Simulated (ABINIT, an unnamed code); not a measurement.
An input for the unnamed code (BN (R3m)):

```yaml
crystal:
  lattice:
    - [1.2511217832, 0.7223354983, 3.3729344033]
    - [-1.2511217832, 0.7223354983, 3.3729344033]
    - [0.0, -1.4446709967, 3.3729344033]
  atoms:
    - { symbol: B, position: [0.9996712, 0.9996712, 0.9996712] }
    - { symbol: "N", position: [0.3327618, 0.3327618, 0.3327618] }
kpoints:
  mp_grid: { grid: [10, 10, 10] }
hamiltonian:
  xc: lda
scf:
  occupations: { method: fixed }
dielectric: {}
```

```sh
dft run input.yaml --threads 1 --pin off --max-ram 1382MiB --backend cpu --events-out ev --progress --plain --runs-dir out
```

**Question.** How long will it take on 1 thread of Arm Neoverse V1, shared host, and how much memory?

It took 30 s; on shared hardware allow 15 s to 59 s. Peak host memory was 0.41 GiB.

[Paths, hosts, dates, memory and timing lines, banners, echoed tables and standing remarks are left out of the program output.]

[Logs are printed without paths, hosts, clocks, repeated set-up lines and the standing remarks that a program may print on its own settings, such as how far it seeks lower states.]

[Runs of the session that timed out or met a known fault of the program may be left out.]

[Hosts, paths, dates, database ids (printed as entryN), source tags and the programs' standing remarks are cut or masked in the printed files.]

[G0W0 gaps are taken among the corrected bands and points alone; a level outside them can change the order at an edge.]

[Where the unnamed code stands beside ABINIT at settings called matched, ABINIT's density can come from a denser mesh and the files from another edition; pairs whose starting gaps differed by over 0.03 eV were left out, so agreement reads better than it is.]
